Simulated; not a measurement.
# RbS3Br (model structure): second-harmonic generation and kin

How strongly does RbS3Br (model structure) double the frequency of light? The cell was made here by substitution or stacking, whether or not such a phase is known. It was built so: All Cl replaced by Br and O replaced by S in the R3m structure of RbClO3. The cell given below was relaxed beforehand with the program.

Calculated with an electronic-structure code; DFT, PBE, plane-wave PAW, default files, scalar-relativistic, independent-particle optical response without local fields.

Report form: the programs' logs are mostly left out.

## (1) The structure

It takes space group R3m (No. 160, trigonal). The conventional cell has a = 7.574 Å, b = 7.574 Å, c = 10.613 Å, α = 90.00°, β = 90.00°, γ = 120.00°. Rb has 1 Br at 3.35 Å and 9 S at 3.45 to 3.92 Å nearest. Nearest to Br lie 3 S at 3.18 Å and 1 Rb at 3.35 Å. Nearest to S lie 2 S at 2.13 Å and 3 Rb at 3.45 to 3.92 Å. All Cl replaced by Br and O replaced by S in the R3m structure of RbClO3. Farther neighbours and most contacts between anions are not listed.

## (2) Ground state and bands

First the ground state: is it a metal or has it a gap?

This step: DFT, PBE, plane-wave PAW, default files, scalar-relativistic, ground state.

Contents of input.yaml:

```yaml
crystal:
  lattice:
    - [3.7872179866, 2.186551324, 3.5377950238]
    - [-3.7872179866, 2.186551324, 3.5377950238]
    - [0.0, -4.3731026481, 3.5377950238]
  atoms:
    - { symbol: Rb, position: [0.0515165378, 0.0515165378, 0.0515165378] }
    - { symbol: Br, position: [0.3671061139, 0.3671061139, 0.3671061139] }
    - { symbol: S, position: [-0.0651683088, 0.6538228286, 0.6538228286] }
    - { symbol: S, position: [0.6538228286, 0.6538228286, -0.0651683088] }
    - { symbol: S, position: [0.6538228286, -0.0651683088, 0.6538228286] }
kpoints:
  mp_grid: { grid: [4, 4, 4] }
  band_path:
    path:
      - [[0.0, 0.0, 0.0], [0.5, 0.0, 0.0], [0.5, 0.42132785, -0.42132785]]
      - [[0.57867215, 0.5, 0.42132785], [0.5, 0.5, 0.5], [0.0, 0.0, 0.0], [0.46066393, 0.0, -0.46066393]]
      - [[0.53933607, 0.46066393, 0.0], [0.5, 0.5, 0.0], [0.53933607, 0.53933607, 0.42132785], [0.5, 0.5, 0.5]]
      - [[0.5, 0.0, 0.0], [0.57867215, 0.46066393, 0.46066393]]
    npoints: 7
scf:
  occupations: { method: fermi_dirac, width: 0.05 }
  n_extra_bands: 9
hamiltonian:
  xc: pbe
  pseudopotentials: { kind: paw }
output:
  forces: true
  stress: true
  populations: true
  write_bands: true
```

Command:

```
$ dft run input.yaml --threads 2 --pin off --max-ram 5120MiB --backend cpu --events-out ev --progress --plain --runs-dir out
```

The job ended after 13 s (2 threads of Arm Neoverse V1, shared host; peak memory 0.45 GiB).

Numbers from this step:

* free energy: -8758.2485 eV
* Fermi energy: 2.640 eV
* gap by band count: 1.542 eV
* electrons: 34
* symmetry operations: 6
* pressure: 0.003197 GPa
* volume: 175.8 Å³
* gap on the path: 1.542 eV
* least direct gap on the path: 1.636 eV

There is a gap, 1.54 eV on the path. The cell is left with a pressure of 0.0 GPa after its relaxation.

## (3) Spectrum

The spectrum is a sum over vertical transitions between filled and empty bands at the fixed density, so many empty bands are needed.

This step: DFT, PBE, plane-wave PAW, default files, scalar-relativistic, independent-particle optical response without local fields.

input.yaml, the sections that differ from step 2:

```yaml
kpoints:
  mp_grid: { grid: [4, 4, 4] }
scf:
  occupations: { method: fixed }
output:
  optics:
    e_range: [0, 30]
    de: 0.05
    sigma: 0.1
    nscf_kmesh: { grid: [5, 5, 5] }
    bands: auto
# crystal, hamiltonian: as in step 2
```

The job ended after 86 s (2 threads; peak memory 0.99 GiB; 2.8 min of CPU time).

This step gave:

```
electronic dielectric constant ε∞, mean over x, y and z (by symmetry where fewer were run)                                                          : 4.673
absorption onset, first axis (α over 10⁴ cm⁻¹, or the direct gap if that lies higher)                                                               : 1.693 eV
main peak of Im epsilon, first axis                                                                                                                 : 5.602 eV
centre of weight of the strongest loss peak in the window                                                                                           : 20.19 eV
photocurrent from vertical transitions in a film 500 nm thick on a perfect mirror (two passes), AM1.5G, no front reflection, all carriers collected : 21.52 mA/cm²
least direct gap on the mesh                                                                                                                        : 1.679 eV
bands summed                                                                                                                                        : 89
spectra valid up to                                                                                                                                 : 27.89 eV
program's estimate of the k-sum error in Im epsilon                                                                                                 : 0.13 %
electrons in the f-sum                                                                                                                              : 29.91
```

The Im ε has structure finer than the step of the table below, so its rows give means over 1 eV, whole bins alone (the curve runs from 0 to 25.3 eV). Peaks (eV: height): E ∥ x or y 3.4: 11.5, 5.6: 14.7, 6.6: 6.57, 7.8: 8.79, 8.3: 5.82, 9.3: 3.56; E ∥ z 3.5: 0.927, 7.0: 6.76, 7.6: 4.40, 9.2: 3.19, 10.6: 3.56, 18.4: 1.51.

The Im ε by photon energy; means over each step:

```
photon energy (eV)  E ∥ x or y   E ∥ z
                 1      1.1e-4  1.8e-5
                 2        1.21  0.0786
                 3        5.42   0.416
                 4        5.01   0.401
                 5        1.04   0.116
                 6        4.94    1.31
                 7        4.13    4.08
                 8        4.90    2.61
                 9        2.42    2.45
                10        2.00    2.45
                11        1.63    2.94
                12        1.12    2.21
                13        1.18    1.90
                14       0.769    1.72
                15       0.605    1.15
                16       0.886   0.978
                17        1.28    1.18
                18        1.12    1.15
                19       0.675   0.810
                20       0.398   0.591
                21       0.277   0.403
                22       0.276   0.281
                23       0.254   0.194
                24       0.194   0.176
```

## (4) Second-order susceptibility

The static χ(2) follows from first-order wave functions by the 2n+1 theorem, local fields included.

This step: DFT, PBE, plane-wave PAW, default files, scalar-relativistic, static second-order response by perturbation theory.

Changes to input.yaml since step 3:

```diff
@@ -18,8 +18,3 @@
   pseudopotentials: { kind: paw }
-output:
-  optics:
-    e_range: [0, 30]
-    de: 0.05
-    sigma: 0.1
-    nscf_kmesh: { grid: [5, 5, 5] }
-    bands: auto
+dielectric:
+  raman: true
```

The job ended after 5.3 min (2 threads; peak memory 1.2 GiB; 11 min of CPU time).

Numbers from this step:

| Property | Result |
| --- | --- |
| largest chi(2) component at low energy | 153.2 pm/V |

Static second-order susceptibility; symmetry ties some of these components together. Chi2, by row:

```
component  χ(2) (pm/V)  d (pm/V)
      xxy        153.2     76.61
      xxz       -23.99       -12
      yyy       -153.2    -76.61
      yyz       -23.99       -12
      zzz          5.5      2.75
```

## (5) Results

* gap on the path: 1.54 eV
* least direct gap on the path: 1.64 eV
* electronic dielectric constant ε∞, mean over x, y and z (by symmetry where fewer were run) (independent particles): 4.67
* absorption onset, first axis (α over 10⁴ cm⁻¹, or the direct gap if that lies higher): 1.69 eV
* main peak of Im epsilon, first axis: 5.60 eV
* centre of weight of the strongest loss peak in the window, first axis: 20.2 eV
* photocurrent from vertical transitions in a film 500 nm thick on a perfect mirror (two passes), AM1.5G, no front reflection, all carriers collected: 21.5 mA/cm²
* largest chi(2) component at low energy (second-order susceptibility): 153 pm/V

In words: The largest component at low energy is 153 pm/V. In the base spectrum excitons and phonon-assisted transitions are missing, and so are local fields; PBE gaps are as a rule too small, which pulls the onset down and ε∞ up. In the base run ε includes the program's bounded estimate of what the bands above those summed add.

[Logs are printed without paths, hosts, clocks, repeated set-up lines and the standing remarks that a program may print on its own settings, such as how far it seeks lower states.]

[Hosts, paths, dates, database ids (printed as entryN), source tags and the programs' standing remarks are cut or masked in the printed files.]
